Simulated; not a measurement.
**Cost against accuracy in the optics of ZnS**

Aim: to see which settings the spectrum of ZnS depends on, and what each costs. The cell comes from an older database entry, whose edges can differ from later determinations, mostly by under a per cent.

Main program and level: unnamed code; DFT, PBE, plane-wave PAW, default files, scalar-relativistic, independent-particle optical response without local fields.

The database entry behind the starting cell differs from later determinations by our own check (about 0.1 % short), so it need not match the best structure at ambient conditions.

## Step 1: The starting structure

Symmetry: F-43m, No. 216, cubic system. The conventional cell has a = 5.404 Å, b = 5.404 Å, c = 5.404 Å, α = 90.00°, β = 90.00°, γ = 90.00°. Zn has 4 S at 2.34 Å nearest. S has 4 Zn at 2.34 Å nearest. Farther neighbours and most contacts between anions are not listed.

## Step 2: Spectrum

With the density converged, the vertical transitions are summed over the zone.

Input file input.yaml:

```yaml
crystal:
  lattice:
    - [0.0, 2.702, 2.702]
    - [2.702, 0.0, 2.702]
    - [2.702, 2.702, 0.0]
  atoms:
    - { symbol: Zn, position: [0.75, 0.75, 0.75] }
    - { symbol: S, position: [0.0, 0.0, 0.0] }
kpoints:
  mp_grid: { grid: [7, 7, 7] }
scf:
  occupations: { method: fixed }
hamiltonian:
  xc: pbe
  pseudopotentials: { kind: paw }
output:
  optics:
    e_range: [0, 20]
    de: 0.05
    sigma: 0.1
    nscf_kmesh: { grid: [10, 10, 10] }
    bands: { spectra_wanted_up_to: 20 }
```

Command:

```bash
$ dft run input.yaml --threads 4 --pin off --max-ram 8192MiB --backend cpu --events-out ev --progress --plain --runs-dir out
```

Numbers of over 12 decimals in the logs are rounded to 6 here.

What it wrote:

```text
[...]
Crystal: 2 atoms, lattice volume = 39.454 Å³
Basis set: ecut = 420 eV, 749 PW (Γ)
Bands: 13, of which v1, the nominal top of the filled ones, is band 9 counted from 1 (8 counted from 0)
[...]
Space group: F-43m (ITA 216), of the structure as read, at distance tolerance 3.4e-5 Å
k-points: 20 of 343 (time reversal used)
[...]
preconditioner: auto → none  [insulator: Δε(μ)=2.102 eV  Ē_g=12.200 eV  n_scr=14 (ndim 8)  ℏωp=25.1 eV  f_vac=0.026  ε∞_Penn≈5.2]
[...]
SCF 1 converged in 8 iterations: F = -4222.729307 eV  dr2 = 3.64e-12
[...]
SCF converged after 8 iterations
Free energy (F): -4222.729307 eV
[...]
Fermi energy:    5.787483 eV
[...]
(head of the table of spectra)
# eps_inf(xx yy zz) = 6.304819 6.304819 6.304819
# eps_inf_bands = all
# eps_inf_summed_bands(xx yy zz) = 6.242698 6.242698 6.242698
# eps_inf_completed(xx yy zz) = 6.304819 6.304819 6.304819
# k_sum = mesh_cells
# eps2_relative_error = 0.0009
# eps_inf_relative_error = 0.0037
# f_sum_n_eff(xx yy zz) = 8.927246 8.927246 8.927246 of n_electrons = 18.000000
# f_sum_n_eff_momentum_only(xx yy zz) = 9.714932 9.714932 9.714932
# n_bands = 30
# n_bands_set_by = photon_energy
# valid_up_to_ev = 31.485545
# evaluated_top_ev = 47.600000
# all_electron_strengths = true
# band_completion = completed
# lanczos_steps = 8
# wanted_up_to_ev = 20.000000
# change_inside_cells = 0.0002 (estimated)
```

Wall time 6.3 s (4 threads of Arm Neoverse V2, shared host); peak memory 0.56 GiB; 24 s of CPU time.

This step gave:

- electronic dielectric constant ε∞, mean over x, y and z (by symmetry where fewer were run): 6.305
- absorption onset, first axis (α over 10⁴ cm⁻¹, or the direct gap if that lies higher): 2.145 eV
- main peak of Im epsilon, first axis: 5.940 eV
- photocurrent from vertical transitions in a film 500 nm thick on a perfect mirror (two passes), AM1.5G, no front reflection, all carriers collected: 11.35 mA/cm²
- least direct gap on the mesh: 2.109 eV
- bands summed: 30
- spectra valid up to: 31.49 eV
- program's estimate of the k-sum error in Im epsilon: 0.09 %
- electrons in the f-sum: 8.927

The Im ε, any direction has structure finer than the step of the table below, so its rows give means over 1 eV, whole bins alone (the curve runs from 0 to 20 eV). Peaks (eV: height): 6.0: 21.8, 7.4: 10.6.

The Im ε, any direction by photon energy; means over each step:

```
photon energy (eV)  Im ε, any direction
                 1                    0
                 2                0.233
                 3                 1.24
                 4                 4.00
                 5                 5.55
                 6                 13.1
                 7                 7.84
                 8                 7.35
                 9                 3.81
                10                 2.60
                11                 2.10
                12                 1.56
                13                 1.12
                14                0.855
                15                0.552
                16                0.456
                17                0.440
                18                0.390
                19                0.432
```

## Step 3: Static response with local fields, r2SCAN

A static field by perturbation theory: the induced potential is included, and the Born charges come with it.

This step: DFT, r2SCAN, plane-wave PAW, default files, scalar-relativistic, static field response by perturbation theory with local fields.

input.yaml, the sections that differ from step 2:

```yaml
hamiltonian:
  xc: r2scan
  pseudopotentials: { kind: paw }
dielectric: {}
# crystal, kpoints, scf: as in step 2
# output: removed
```

What it wrote:

```text
[...]
Crystal: 2 atoms, lattice volume = 39.454 Å³
Basis set: ecut = 500 eV, 965 PW (Γ), exchange–correlation on 120×120×120 points (64 copies of the dense FFT grid, shifted against one another)
Bands: 13, of which v1, the nominal top of the filled ones, is band 9 counted from 1 (8 counted from 0)
[...]
k-points: 64 of 343 (irreducible under 4 space group operations, time reversal used)
[...]
SCF 1 converged in 8 iterations: F = -4233.449127 eV  dr2 = 2.27e-12
[...]
DFPT response loops at Γ: preconditioner auto → none (the input reference at scf.mixing.eps_inf says where Resta's filter doesn't serve); β = 0.50; Broyden in place of MSR1
[...]
Bands: 10, of which v1, the nominal top of the filled ones, is band 9 counted from 1 (8 counted from 0)
k-points: 60 of 512 (irreducible under 6 space group operations, time reversal used)
[...]
SCF 1 converged in 4 iterations: F = -4233.447888 eV  dr2 = 2.51e-9
[...]
SCF converged after 8 iterations
Free energy (F): -4233.449127 eV
[...]
Fermi energy:    5.509168 eV
[...]
ε∞ (high-frequency dielectric tensor):
[...]
solved inside a basis spanned on kpoints, on 8×8×8 k-points, its susceptibility summed on 12×12×12: ε∞ is read to err by 1.4e-2, Z* by 1.3e-2 e (field_mesh: kpoints solves on kpoints); Z* is corrected for what the basis lacks
```

The job ended after 20 s (4 threads; peak memory 0.75 GiB; 75 s of CPU time).

Numbers from this step:

- electronic dielectric constant ε∞, mean over x, y and z (by symmetry where fewer were run): 5.429

ε∞ with local fields:

```
5.43 0.00 0.00
0.00 5.43 0.00
0.00 0.00 5.43
```

Diagonal elements. Born, by row:

```
atom  Z*xx (e)  Z*yy (e)  Z*zz (e)
 Zn1     1.998     1.998     1.998
  S2    -1.998    -1.998    -1.998
```

The ε∞ with local fields is isotropic, 5.43.

## Step 4: Norm-conserving files

The geometry of step 2 again, with the potentials and the cutoff changed.

Another family of potentials for the same physics.

This step: DFT, PBE, plane waves, norm-conserving files, scalar-relativistic, independent-particle optical response without local fields.

input.yaml, the sections that differ from step 3:

```yaml
hamiltonian:
  xc: pbe
  pseudopotentials: { kind: nc }
output:
  optics:
    e_range: [0, 20]
    de: 0.05
    sigma: 0.1
    nscf_kmesh: { grid: [10, 10, 10] }
    bands: { spectra_wanted_up_to: 20 }
# crystal, kpoints, scf: as in step 3
# dielectric: removed
```

The cutoff isn't typed and follows the default for these files.

What it wrote:

```text
[...]
Crystal: 2 atoms, lattice volume = 39.454 Å³
Basis set: ecut = 1142.878222 eV, 3479 PW (Γ)
Bands: 17, of which v1, the nominal top of the filled ones, is band 13 counted from 1 (12 counted from 0)
[...]
k-points: 20 of 343 (time reversal used)
[...]
SCF 1 converged in 7 iterations: F = -5988.586949 eV  dr2 = 3.81e-9
[...]
SCF converged after 7 iterations
Free energy (F): -5988.586949 eV
[...]
Fermi energy:    7.304200 eV
[...]
(head of the table of spectra)
# eps_inf(xx yy zz) = 6.324957 6.324957 6.324957
# eps_inf_bands = all
# eps_inf_summed_bands(xx yy zz) = 6.251295 6.251295 6.251295
# eps_inf_completed(xx yy zz) = 6.324957 6.324957 6.324957
# k_sum = mesh_cells
# eps2_relative_error = 0.0010
# eps_inf_relative_error = 0.0037
# f_sum_n_eff(xx yy zz) = 9.485991 9.485991 9.485991 of n_electrons = 26.000000
# f_sum_n_eff_momentum_only(xx yy zz) = 13.416605 13.416605 13.416605
# n_bands = 34
# n_bands_set_by = photon_energy
# valid_up_to_ev = 31.497027
# evaluated_top_ev = 159.500000
# band_completion = completed
# lanczos_steps = 13
# wanted_up_to_ev = 20.000000
# change_inside_cells = 0.0002 (estimated)
```

Elapsed: 16 s, on 4 threads; peak memory 0.81 GiB; 61 s of CPU time.

This step gave:

| Item | Value |
| --- | --- |
| electronic dielectric constant ε∞, mean over x, y and z (by symmetry where fewer were run) | 6.325 |
| absorption onset, first axis (α over 10⁴ cm⁻¹, or the direct gap if that lies higher) | 2.148 eV |
| main peak of Im epsilon, first axis | 5.943 eV |
| photocurrent from vertical transitions in a film 500 nm thick on a perfect mirror (two passes), AM1.5G, no front reflection, all carriers collected | 11.28 mA/cm² |
| least direct gap on the mesh | 2.113 eV |
| bands summed | 34 |
| spectra valid up to | 31.50 eV |
| program's estimate of the k-sum error in Im epsilon | 0.1 % |
| electrons in the f-sum | 9.486 |

The Im ε has structure finer than the step of the table below, so its rows give means over 1 eV, whole bins alone (the curve runs from 0 to 20 eV). Peaks (eV: height): base run 6.0: 21.8, 7.4: 10.6; norm-conserving files 6.0: 21.8, 7.4: 10.7.

The runs together. The Im ε by photon energy; means over each step:

```
photon energy (eV)  base run  norm-conserving files
                 1         0                      0
                 2     0.233                  0.229
                 3      1.24                   1.23
                 4      4.00                   3.96
                 5      5.55                   5.54
                 6      13.1                   13.1
                 7      7.84                   7.84
                 8      7.35                   7.42
                 9      3.81                   3.85
                10      2.60                   2.62
                11      2.10                   2.12
                12      1.56                   1.58
                13      1.12                   1.14
                14     0.855                  0.871
                15     0.552                  0.565
                16     0.456                  0.468
                17     0.440                  0.455
                18     0.390                  0.403
                19     0.432                  0.443
```

ε∞ goes from 6.30 to 6.32, the least direct gap stays at 2.11 eV, the onset hardly moves (2.145 to 2.148 eV) and the main peak stays at 5.94 eV, at 2.5 times the base run's time.

## Step 5: What came out

- electronic dielectric constant ε∞, mean over x, y and z (by symmetry where fewer were run) (independent particles): 6.30
- absorption onset, first axis (α over 10⁴ cm⁻¹, or the direct gap if that lies higher): 2.14 eV
- main peak of Im epsilon, first axis: 5.94 eV
- photocurrent from vertical transitions in a film 500 nm thick on a perfect mirror (two passes), AM1.5G, no front reflection, all carriers collected: 11.3 mA/cm²
- electronic dielectric constant ε∞, mean over x, y and z (by symmetry where fewer were run) (static response with local fields, r2SCAN): 5.43

What this shows: ε∞ changes by under 1 % in “norm-conserving files”. The absorption coefficient passes 10⁴ cm⁻¹ at 2.14 eV, inside the visible range. In the base spectrum excitons and phonon-assisted transitions are missing, and so are local fields; PBE gaps are as a rule too small, which pulls the onset down and ε∞ up. In the base run ε includes the program's bounded estimate of what the bands above those summed add.

[Logs are printed without paths, hosts, clocks, repeated set-up lines and the standing remarks that a program may print on its own settings, such as how far it seeks lower states.]

[Hosts, paths, dates, database ids (printed as entryN), source tags and the programs' standing remarks are cut or masked in the printed files.]
